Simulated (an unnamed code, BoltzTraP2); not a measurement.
# Band extrema and thermoelectric coefficients of LiF

How do electrons and holes move in LiF? Find the band edges, their curvature and the transport coefficients against doping.

Method: DFT LDA, scalar-relativistic, plane waves, PAW, in the unnamed code.

**1. Set-up**

It takes space group P6_3mc (No. 186, hexagonal). Conventional cell: a = 3.061 Å, b = 3.061 Å, c = 4.807 Å, α = 90.00°, β = 90.00°, γ = 120.00°. Li has 4 F at 1.85 to 1.86 Å nearest. F has 4 Li at 1.85 to 1.86 Å nearest. Farther neighbours and most contacts between anions are not listed.

**2. A first look on a coarse mesh**

A cheap first run: it tells metal from semiconductor and sets the mesh and the occupations of what follows.

Input file input.yaml:

```yaml
crystal:
  lattice:
    - [3.06094, 0.0, 0.0]
    - [-1.53047, 2.650852, 0.0]
    - [0.0, 0.0, 4.807325]
  atoms:
    - { symbol: Li, position: [0.333333, 0.666667, 0.381154] }
    - { symbol: Li, position: [0.666667, 0.333333, 0.881154] }
    - { symbol: F, position: [0.333333, 0.666667, 0.993844] }
    - { symbol: F, position: [0.666667, 0.333333, 0.493844] }
kpoints:
  mp_grid: { grid: [6, 6, 4] }
hamiltonian:
  xc: lda
scf:
  occupations: { method: gaussian, width: 0.1 }
output:
  forces: true
  stress: true
  eigenvalues: true
```

The run is started by

```
> dft run input.yaml --threads 2 --pin off --max-ram 5120MiB --backend cpu --events-out ev --progress --plain --runs-dir out
```

Numbers of over 12 decimals in the logs are rounded to 6 here.

The log of the run:

```text
Warning: the atoms were moved onto the symmetric positions of the space group found under crystal.symmetry.tolerance 1.0e-5 (fractional; no operation is sought that the atoms, as they stand in a round, miss by more than twice it, and no atom is moved by as much as it), and the run uses the moved positions. Before a round's move an operation carried an atom to 3.06e-6 Å from where it should land, the largest such dist [...]
Engine: dft, aarch64-unknown-linux-gnu
Pseudopotentials: kind: paw
Pseudopotential: Li, paw, valence charge 3, recommended cutoff 420 eV (normal), Li.paw
Pseudopotential: F, paw, valence charge 7, recommended cutoff 420 eV (normal), F.paw
Functional definition: SPW92
  exchange = slater_x
  correlation = pw_c
Crystal: 4 atoms, lattice volume = 39.007 Å³
Basis set: ecut = 420 eV, 761 PW (Γ)
Bands: 14, of which v1, the nominal top of the filled ones, is band 10 counted from 1 (9 counted from 0)
Symmetry: 12 space group operations
Space group: P63mc (ITA 186), of the structure as read, at distance tolerance 3.4e-5 Å
k-points: 21 of 144 (time reversal used)
Non-local potential: Li, projectors of the file, l = 0: 3, l = 1: 2, l = 2: 1
Non-local potential: F, projectors of the file, l = 0: 2, l = 1: 2, l = 2: 1
PAW form: soft (Blöchl's): semilocal exchange-correlation on the pseudo side does not see the compensation charge
PAW frozen core: F, regenerated for the run's functional, and the local potential with it (the file was generated under x = pbe(κ = 0.804, μ = 0.219515), c = pbe(β = 0.066725))
PAW one-centre angular grid: Li, 110 points (default); XC on 64 Gauss nodes
PAW one-centre angular grid: F, 110 points (default); XC on 64 Gauss nodes
Initial density: superposition of atomic densities (neutral atoms: chi_scale 0, normalization atom), corrected by the library's trained network
Initial wavefunctions: pseudopotential atomic-orbital guess
Functional: x = slater, c = lda
SCF iter   1: F=—  HF=-1997.231100 eV  |F-HF|=—  |Δ(HF+E_count)|=         —  Δρ=1.97e-2  dr2=1.07e-1  ethr=1.77e-3  ⟨swp⟩=4.1  Hψ=1355  notcnv=0
preconditioner: auto → none  [insulator: Δε(μ)=7.342 eV  Ē_g=18.267 eV  σ=0.100 eV  W_gap=1.00  n_scr=8 (ndim 8)  ℏωp=23.8 eV  f_vac=0.077  D(μ)=0.00/eV (n_scr^D=0)  ε∞_Penn≈2.7]
SCF iter   2: F=—  HF=-1997.197630 eV  |F-HF|=—  |Δ(HF+E_count)|=   3.35e-2  Δρ=1.03e-2  dr2=1.80e-2  ethr=5.36e-4  ⟨swp⟩=2.5  Hψ=701  notcnv=0
SCF iter   3: F=—  HF=-1997.190446 eV  |F-HF|=—  |Δ(HF+E_count)|=   7.18e-3  Δρ=1.86e-3  dr2=7.26e-4  ethr=9.00e-5  ⟨swp⟩=2.0  Hψ=516  notcnv=0
SCF iter   4: F=—  HF=-1997.189599 eV  |F-HF|=—  |Δ(HF+E_count)|=   8.47e-4  Δρ=2.70e-4  dr2=1.42e-5  ethr=3.63e-6  ⟨swp⟩=2.8  Hψ=453  notcnv=0
SCF iter   5: F=—  HF=-1997.189590 eV  |F-HF|=—  |Δ(HF+E_count)|=   8.97e-6  Δρ=1.68e-5  dr2=7.56e-8  ethr=7.10e-8  ⟨swp⟩=2.0  Hψ=340  notcnv=0
SCF iter   6: F=-1997.189590 eV  HF=-1997.189590 eV  |F-HF|=4.73e-11  |Δ(HF+E_count)|=   1.61e-8  Δρ=1.47e-6  dr2=2.32e-10  ethr=3.78e-10  ⟨swp⟩=2.0  Hψ=1030  notcnv=0
SCF 1 converged in 6 iterations: F = -1997.189590 eV  dr2 = 2.32e-10
  greatest PAW one-centre occupation: 1.000 electrons in one spin orbital (limit 2), on the Li atom at site 1 (counted from 0), in its partial waves of l = 0
SCF converged after 6 iterations
Free energy (F): -1997.189590 eV
Harris-Foulkes:  -1997.189590 eV  (|F-HF|=4.73e-11)
Internal energy: -1997.189590 eV  (E = F + TS)
E sigma→0 (E₀):  -1997.189590 eV
Fermi energy:    2.686353 eV
--- Per-component energies (eV) ---
  E_band       = -266.043713
  E_kinetic    = 457.582421
  E_local      = -1462.407008  (includes V_loc(G=0)·N_el)
  E_nonlocal   = 86.108839
  E_hartree    = 521.004526
  E_xc         = -178.762876
  E_vxc        = -231.647042  (∫ρ·V_xc dr)
  E_paw        = -412.672224  (= ΣΔE_a)
  E_vpaw       = -157.693512  (= ΣTr[D̂ρ^β])
  E_aug_tail   = 0.003869  (compensation charges beyond the density's cutoff)
  E_ewald      = -1008.273640
  E_core_change = 0.226503  (= ΣΔE_core)
  E_smearing   = -0.000000  (= −TS)
  E_closure    = 0.000000  (closes the sum)
  Σ components = -1997.189590   (vs F -1997.189590, Δ=0.00e0)
--- Forces (eV/Å), atoms counted from 1 ---
  atom   1  Li    -0.00000000     0.00000000    -0.00966591
  atom   2  Li     0.00000000     0.00000000    -0.00966591
  atom   3  F      0.00000000     0.00000000     0.00966491
  atom   4  F      0.00000000     0.00000000     0.00966491
  max |Σ_I F_I| component: 2.00e-6 eV/Å
--- Stress (GPa, compression-positive) ---
       -2.816790       0.000000       0.000000
       -0.000000      -2.816790       0.000000
       -0.000000       0.000000      -3.249165
  P = ⅓ Tr σ = -2.9609 GPa (-29.609 kbar)
--- Band table (eV; the first three rows and the last of 21) ---
  k-point 0: bands = [... 6 lower, -1.6025, -1.2683, -1.2683, -1.1157, 6.4884, 10.7062, 13.9993, 17.1640]
  k-point 1: bands = [... 6 lower, -1.5537, -1.4882, -1.3176, -1.3176, 6.9580, 9.7358, 14.8678, 17.1924]
  k-point 2: bands = [... 6 lower, -1.4354, -1.4354, -1.4354, -1.4354, 8.1759, 8.1759, 16.2648, 16.2648]
  k-point 20: bands = [... 6 lower, -2.4929, -2.4929, -1.5089, -1.5089, 11.1163, 11.1163, 12.1140, 12.1140]
```

It took 0.61 s on 2 threads of Arm Neoverse V2, shared host; peak memory 0.26 GiB.

The column dr2 measures how far the density is from self-consistency, as an energy; F and HF (Harris–Foulkes) agree once it is small.

A gap read on the k-mesh alone can miss the band edges.

Numbers from this step:

* free energy: -1997.1896 eV
* pressure: -2.961 GPa
* energy per atom: -499.2974 eV
* volume per atom: 9.752 Å³
* VBM k: 0, 0, 0
* CBM k: 0, 0, 0
* gap on the ground-state mesh: 7.604 eV
* direct gap on the ground-state mesh: 7.604 eV

The cell starts stretched (-3.0 GPa), and the mesh shows a gap of 7.60 eV.

**3. Relaxation**

Band edges move by tens of meV for each per cent of volume, so cell and ions are relaxed before anything is read from the bands.

input.yaml, the sections that differ from step 2:

```yaml
kpoints:
  mp_grid: { grid: [9, 9, 6] }
scf:
  occupations: { method: gaussian, width: 0.02 }
output:
  forces: true
  stress: true
  eigenvalues: true
  write_density: true
  write_potential: true
  elf: true
  volumetric_format: npy
relax:
  adjacent_minimum: "off"
  f_tol: 0.005
  max_steps: 80
  cell: { stress_tol: 0.05 }
# crystal, hamiltonian: as in step 2
```

The log of the run:

```text
[...]
Crystal: 4 atoms, lattice volume = 39.007 Å³
Basis set: ecut = 420 eV, 761 PW (Γ)
Bands: 14, of which v1, the nominal top of the filled ones, is band 10 counted from 1 (9 counted from 0)
Symmetry: 12 space group operations
[...]
k-points: 48 of 486 (time reversal used)
[...]
SCF iter   1: F=—  HF=-1997.231017 eV  |F-HF|=—  |Δ(HF+E_count)|=         —  Δρ=1.97e-2  dr2=1.07e-1  ethr=1.77e-3  ⟨swp⟩=4.9  Hψ=3249  notcnv=0
[...]
SCF iter   6: F=-1997.189501 eV  HF=-1997.189501 eV  |F-HF|=9.07e-11  |Δ(HF+E_count)|=   1.94e-8  Δρ=1.63e-6  dr2=3.05e-10  ethr=4.36e-10  ⟨swp⟩=4.5  Hψ=3291  notcnv=0
SCF 1 converged in 6 iterations: F = -1997.189501 eV  dr2 = 3.05e-10
[...]
relax step   1: F+E_penalty+E_count = -1997.18950129 eV  Δ(F+E_penalty+E_count) = +0.000e0 eV  max|allowed force component| = 9.683e-3 eV/Å  Δτ_max = 0.0000 Å  P = -2.962 GPa  Ω = 39.007 Å³  (6 SCF iters, dr2 threshold 1.00e-7 eV, accepted)
Crystal: 4 atoms, lattice volume = 38.417 Å³
Basis set: ecut = 420 eV, 747 PW (Γ)
[...]
iter 1 solved again at ethr=9.67e-7 eV; its pass at ethr=3.10e-3 eV (dr2=1.93e-4 eV) is discarded
[...]
SCF iter   4: F=-1997.202053 eV  HF=-1997.202053 eV  |F-HF|=3.70e-9  |Δ(HF+E_count)|=   1.46e-6  Δρ=1.78e-5  dr2=4.34e-8  ethr=2.00e-9  ⟨swp⟩=5.0  Hψ=3737  notcnv=0
SCF 2 converged in 4 iterations: F = -1997.202053 eV  dr2 = 4.34e-8
relax step   2: F+E_penalty+E_count = -1997.20205302 eV  Δ(F+E_penalty+E_count) = -1.255e-2 eV  max|allowed force component| = 5.298e-3 eV/Å  Δτ_max = 0.0016 Å  P = -1.996 GPa  Ω = 38.417 Å³  energy of the carried Pulay correction = +3.260e-3 eV  (4 SCF iters, dr2 threshold 4.00e-7 eV, accepted)
Crystal: 4 atoms, lattice volume = 37.243 Å³
Basis set: ecut = 420 eV, 711 PW (Γ)
[...]
SCF iter   4: F=-1997.216004 eV  HF=-1997.216004 eV  |F-HF|=1.63e-8  |Δ(HF+E_count)|=   4.92e-6  Δρ=3.55e-5  dr2=1.63e-7  ethr=2.00e-9  ⟨swp⟩=6.1  Hψ=4367  notcnv=0
SCF 3 converged in 4 iterations: F = -1997.216004 eV  dr2 = 1.63e-7
relax step   3: F+E_penalty+E_count = -1997.21600419 eV  Δ(F+E_penalty+E_count) = -1.395e-2 eV  max|allowed force component| = 7.849e-3 eV/Å  Δτ_max = 0.0036 Å  P = +0.093 GPa  Ω = 37.243 Å³  energy of the carried Pulay correction = +9.892e-3 eV  (4 SCF iters, dr2 threshold 4.00e-7 eV, accepted)
[...]
relax step   4: F+E_penalty+E_count = -1997.21599409 eV  Δ(F+E_penalty+E_count) = +1.010e-5 eV  max|allowed force component| = 5.820e-3 eV/Å  Δτ_max = 0.0037 Å  P = +0.047 GPa  Ω = 37.254 Å³  energy of the carried Pulay correction = +9.829e-3 eV  (4 SCF iters, dr2 threshold 2.44e-8 eV, accepted)
[...]
relax step   5: F+E_penalty+E_count = -1997.21587141 eV  Δ(F+E_penalty+E_count) = +1.227e-4 eV  max|allowed force component| = 7.172e-4 eV/Å  Δτ_max = 0.0002 Å  P = -0.003 GPa  Ω = 37.279 Å³  energy of the carried Pulay correction = +9.689e-3 eV  (4 SCF iters, dr2 threshold 2.31e-8 eV, accepted)
[...]
relax step   6: F+E_penalty+E_count = -1997.20883507 eV  Δ(F+E_penalty+E_count) = +7.036e-3 eV  max|allowed force component| = 6.670e-4 eV/Å  Δτ_max = 0.0000 Å  P = -0.400 GPa  Ω = 37.279 Å³  stress off target by 5.02e-1 GPa  SCF on the basis re-selected at this cell (its energy is not comparable with the rows above)  (5 SCF iters)
[...]
relax step   7: F+E_penalty+E_count = -1997.21040348 eV  Δ(F+E_penalty+E_count) = -1.568e-3 eV  max|allowed force component| = 6.277e-4 eV/Å  Δτ_max = 0.0034 Å  P = -0.004 GPa  Ω = 37.054 Å³  energy of the carried Pulay correction = +1.228e-3 eV  (4 SCF iters, dr2 threshold 4.00e-7 eV, accepted)
[...]
relax step   8: F+E_penalty+E_count = -1997.20917990 eV  Δ(F+E_penalty+E_count) = +1.224e-3 eV  max|allowed force component| = 6.416e-4 eV/Å  Δτ_max = 0.0000 Å  P = -0.040 GPa  Ω = 37.054 Å³  stress off target by 7.75e-2 GPa  SCF on the basis re-selected at this cell (its energy is not comparable with the rows above)  (5 SCF iters)
[...]
relax step   9: F+E_penalty+E_count = -1997.20934147 eV  Δ(F+E_penalty+E_count) = -1.616e-4 eV  max|allowed force component| = 1.880e-4 eV/Å  Δτ_max = 0.0012 Å  P = -0.001 GPa  Ω = 37.027 Å³  energy of the carried Pulay correction = +1.477e-4 eV  (4 SCF iters, dr2 threshold 1.50e-8 eV, accepted)
[...]
SCF iter   4: F=-1997.209267 eV  HF=-1997.209267 eV  |F-HF|=6.82e-13  |Δ(HF+E_count)|=  1.83e-10  Δρ=1.64e-7  dr2=1.95e-12  ethr=1.00e-12  ⟨swp⟩=4.0  Hψ=2872  notcnv=0
SCF 10 converged in 4 iterations: F = -1997.209267 eV  dr2 = 1.95e-12
relax step  10: F+E_penalty+E_count = -1997.20926716 eV  Δ(F+E_penalty+E_count) = +7.432e-5 eV  max|allowed force component| = 1.912e-4 eV/Å  Δτ_max = 0.0000 Å  P = -0.003 GPa  Ω = 37.027 Å³  stress off target by 2.36e-2 GPa  SCF on the basis re-selected at this cell (its energy is not comparable with the rows above)  (4 SCF iters)
[...]
SCF converged after 4 iterations
Free energy (F): -1997.209267 eV
[...]
Internal energy: -1997.209267 eV  (E = F + TS)
E sigma→0 (E₀):  -1997.209267 eV
Fermi energy:    3.204587 eV
[...]
--- Forces (eV/Å), atoms counted from 1 ---
  atom   1  Li     0.00000000    -0.00000000     0.00018645
  atom   2  Li    -0.00000000     0.00000000     0.00018645
  atom   3  F      0.00000000     0.00000000    -0.00019591
  atom   4  F      0.00000000    -0.00000000    -0.00019591
  max |Σ_I F_I| component: 1.89e-5 eV/Å
--- Stress (GPa, compression-positive) ---
        0.007625       0.000000       0.000000
        0.000000       0.007625      -0.000000
        0.000000      -0.000000      -0.023603
  P = ⅓ Tr σ = -0.0028 GPa (-0.028 kbar)
--- Band table (eV; the first three rows and the last of 48) ---
  k-point 0: bands = [... 6 lower, -1.3400, -0.9502, -0.9502, -0.7145, 7.1237, 11.5294, 14.9863, 17.7166]
  k-point 1: bands = [... 6 lower, -1.3141, -0.9764, -0.9764, -0.9030, 7.3465, 11.0176, 15.4275, 17.7209]
  k-point 2: bands = [... 6 lower, -1.2434, -1.2434, -1.0485, -1.0485, 7.9690, 9.9737, 16.2885, 17.7896]
  k-point 47: bands = [... 6 lower, -2.2425, -2.2425, -1.1341, -1.1341, 11.7295, 11.7295, 12.7781, 12.7781]
--- Relaxed structure (7 steps of the walk, 7 accepted, 3 SCFs on fresh bases) ---
  F+E_penalty+E_count = -1997.20926716 eV   max|allowed force component| = 1.912e-4 eV/Å   (the final SCF, on the basis selected at the relaxed cell)
  cell:  # Å, volume = 37.0272 Å³
    - [3.029321, 0.0, 0]
    - [-1.514661, 2.623469, 0]
    - [0, 0.0, 4.659073]
  atoms:
    - { symbol: Li, position: [0.333333, 0.666667, 0.383914] }
    - { symbol: Li, position: [0.666667, 0.333333, 0.883914] }
    - { symbol: F, position: [0.333333, 0.666667, 0.991084] }
    - { symbol: F, position: [0.666667, 0.333333, 0.491084] }
```

Elapsed: 13 s, on 2 threads; peak memory 0.32 GiB.

Step by step:

```tsv
step	energy less that of the first step (eV)	largest force component (eV/Å)	pressure (GPa)	volume (Å³)
1	0.0000	0.0097	-2.96	39.01
2	-0.0126	0.0053	-2.00	38.42
3	-0.0265	0.0078	0.09	37.24
4	-0.0265	0.0058	0.05	37.25
5	-0.0264	0.0007	0.00	37.28
6*	-0.0193	0.0007	-0.40	37.28
7	-0.0209	0.0006	0.00	37.05
8*	-0.0197	0.0006	-0.04	37.05
9	-0.0198	0.0002	0.00	37.03
10*	-0.0198	0.0002	0.00	37.03
```

Relaxation steps marked * repeat the geometry before them on a plane-wave basis chosen anew for their cell, so energy and pressure can jump there.

Forces are held to the 12 operations that the run works with; a distortion that breaks them can't arise in this run.

```tsv
conventional cell, symmetrised	before	after	change
a (Å)	3.061	3.029	-1.0 %
b (Å)	3.061	3.029	-1.0 %
c (Å)	4.807	4.659	-3.1 %
volume (Å³/atom)	9.75	9.26	-5.1 %
```

The atoms that moved most (Å, as changes of fractional coordinates times the final cell):

```tsv
atom	dx	dy	dz	length
F3	0.000	0.000	-0.013	0.013
Li2	0.000	0.000	0.013	0.013
Li1	0.000	0.000	0.013	0.013
F4	0.000	0.000	-0.013	0.013
```

The relaxed structure:

```xyz
4
Lattice="3.0293 0.0000 0.0000 -1.5147 2.6235 0.0000 0.0000 0.0000 4.6591" Properties=species:S:1:pos:R:3 pbc="T T T"
Li    0.0000    1.7490    1.7887
Li    1.5147    0.8745    4.1182
F     0.0000    1.7490    4.6175
F     1.5147    0.8745    2.2880
```

This step gave:

| Item | Value |
| --- | --- |
| free energy | -1997.2093 eV |
| pressure | -0.002784 GPa |
| energy per atom | -499.3023 eV |
| volume per atom | 9.257 Å³ |
| gap on the ground-state mesh | 7.838 eV |
| direct gap on the ground-state mesh | 7.838 eV |

Electrostatic potential energy in the ac plane at fractional y = 0.333, with atoms of Li and F within 0.2 Å of it. With pseudopotentials it is smooth inside the atoms' cores, unlike the true potential.

Ten even steps from '0' (-37 eV) to '9' (7 eV):
```
9999999864334579
9999999753112468
9999999752002468
9999999853223479
9999999875444689
9999999987667899
9999999999888999
9999999999999999
9999999997546899
9999999962001499
9999999830000169
9999999620000059
9999999720000159
9999999841000379
9998999985324799
9999999999889999
9999999999999999
9999999999999999
9999999999999999
9999999999999999
9999999999999999
9999999999999999
9999999998888999
9999999986556789
```
Columns run along a (3.0 Å; values clipped at the 3rd and 97th percentile), rows up along c (4.7 Å). Atoms in or near the plane, at fractional coordinates: Li at (0.67, 0.88), F at (0.67, 0.49).

ELF in the ac plane at fractional y = 0.333, with atoms of Li and F within 0.2 Å of it. It is the smooth field of the valence electrons, not physical close to the nuclei.

Values, 21 rows by 16 columns, each cell a mean:
```
0.42 0.61 0.65 0.66 0.62 0.50 0.23 0.06 0.11 0.55 0.89 0.94 0.73 0.20 0.03 0.12
0.29 0.54 0.59 0.60 0.55 0.39 0.15 0.03 0.30 0.84 0.97 0.98 0.98 0.48 0.03 0.07
0.16 0.38 0.46 0.47 0.41 0.25 0.09 0.02 0.34 0.85 0.97 0.97 0.96 0.52 0.04 0.04
0.07 0.18 0.26 0.27 0.22 0.12 0.04 0.02 0.15 0.52 0.73 0.75 0.63 0.26 0.03 0.02
0.03 0.06 0.09 0.09 0.07 0.04 0.02 0.02 0.03 0.10 0.18 0.20 0.13 0.05 0.02 0.02
0.03 0.02 0.03 0.03 0.03 0.03 0.05 0.09 0.13 0.16 0.17 0.17 0.16 0.14 0.11 0.06
0.09 0.03 0.02 0.02 0.03 0.07 0.19 0.36 0.51 0.59 0.62 0.62 0.60 0.55 0.42 0.24
0.27 0.08 0.02 0.02 0.05 0.20 0.44 0.64 0.75 0.80 0.82 0.82 0.81 0.77 0.68 0.51
0.41 0.14 0.03 0.02 0.08 0.32 0.58 0.74 0.80 0.80 0.75 0.74 0.79 0.81 0.77 0.65
0.48 0.16 0.03 0.02 0.09 0.37 0.65 0.78 0.81 0.73 0.59 0.56 0.69 0.80 0.80 0.71
0.46 0.13 0.02 0.02 0.08 0.34 0.65 0.79 0.81 0.71 0.53 0.49 0.66 0.79 0.81 0.73
0.37 0.08 0.02 0.02 0.05 0.26 0.59 0.77 0.82 0.77 0.68 0.66 0.74 0.81 0.80 0.69
0.24 0.04 0.02 0.01 0.03 0.16 0.46 0.69 0.79 0.81 0.79 0.79 0.80 0.80 0.74 0.57
0.11 0.02 0.01 0.01 0.02 0.08 0.28 0.52 0.68 0.75 0.77 0.78 0.76 0.71 0.59 0.37
0.04 0.02 0.01 0.01 0.01 0.03 0.09 0.22 0.38 0.50 0.56 0.57 0.53 0.43 0.28 0.12
0.03 0.03 0.03 0.04 0.03 0.03 0.03 0.06 0.12 0.19 0.25 0.26 0.22 0.14 0.07 0.03
0.06 0.10 0.15 0.15 0.12 0.08 0.04 0.03 0.03 0.04 0.06 0.06 0.05 0.03 0.03 0.03
0.18 0.28 0.35 0.36 0.31 0.22 0.12 0.06 0.03 0.02 0.02 0.02 0.02 0.02 0.04 0.08
0.34 0.46 0.52 0.52 0.48 0.39 0.25 0.12 0.04 0.01 0.01 0.01 0.01 0.02 0.06 0.18
0.46 0.57 0.62 0.62 0.59 0.49 0.33 0.14 0.04 0.01 0.01 0.01 0.01 0.02 0.06 0.25
0.49 0.62 0.66 0.67 0.63 0.53 0.32 0.10 0.03 0.09 0.28 0.33 0.14 0.02 0.04 0.21
```
Columns run along a (3.0 Å), rows up along c (4.7 Å). Atoms in or near the plane, at fractional coordinates: Li at (0.67, 0.88), F at (0.67, 0.49).

Valence density in the ac plane at fractional y = 0.333, with atoms of Li and F within 0.2 Å of it. It is the smooth field of the valence electrons, not physical close to the nuclei.

Values in e/Å³, 21 rows by 16 columns, each cell a mean:
```
 0  0  0  0  0  0  0  0  0  2  3  4  2  1  0  0
 0  0  0  0  0  0  0  0  1  3  7  7  5  1  0  0
 0  0  0  0  0  0  0  0  1  3  7  7  5  1  0  0
 0  0  0  0  0  0  0  0  0  2  3  4  2  1  0  0
 0  0  0  0  0  0  0  0  0  0  1  1  0  0  0  0
 0  0  0  0  0  0  0  0  0  0  0  0  0  0  0  0
 0  0  0  0  0  0  0  0  0  0  1  1  1  0  0  0
 0  0  0  0  0  0  0  0  1  1  2  2  2  1  0  0
 0  0  0  0  0  0  0  1  2  4  6  6  4  2  1  0
 0  0  0  0  0  0  0  1  3  7 11 11  8  4  1  1
 0  0  0  0  0  0  0  1  3  8 12 12  9  4  2  1
 0  0  0  0  0  0  0  1  2  5  8  9  6  3  1  1
 0  0  0  0  0  0  0  1  1  2  4  4  3  1  1  0
 0  0  0  0  0  0  0  0  0  1  1  1  1  1  0  0
 0  0  0  0  0  0  0  0  0  0  0  0  0  0  0  0
 0  0  0  0  0  0  0  0  0  0  0  0  0  0  0  0
 0  0  0  0  0  0  0  0  0  0  0  0  0  0  0  0
 0  0  0  0  0  0  0  0  0  0  0  0  0  0  0  0
 0  0  0  0  0  0  0  0  0  0  0  0  0  0  0  0
 0  0  0  0  0  0  0  0  0  0  0  0  0  0  0  0
 0  0  0  0  0  0  0  0  0  0  0  1  0  0  0  0
```
Columns run along a (3.0 Å), rows up along c (4.7 Å). Atoms in or near the plane, at fractional coordinates: Li at (0.67, 0.88), F at (0.67, 0.49).

(Part 1 of 3 ends here.)

[Launcher and loader lines and one remark on files are left out of these logs.]

[Logs are printed without paths, hosts, clocks, repeated set-up lines and the standing remarks that a program may print on its own settings, such as how far it seeks lower states.]

[Hosts, paths, dates, database ids (printed as entryN), source tags and the programs' standing remarks are cut or masked in the printed files.]
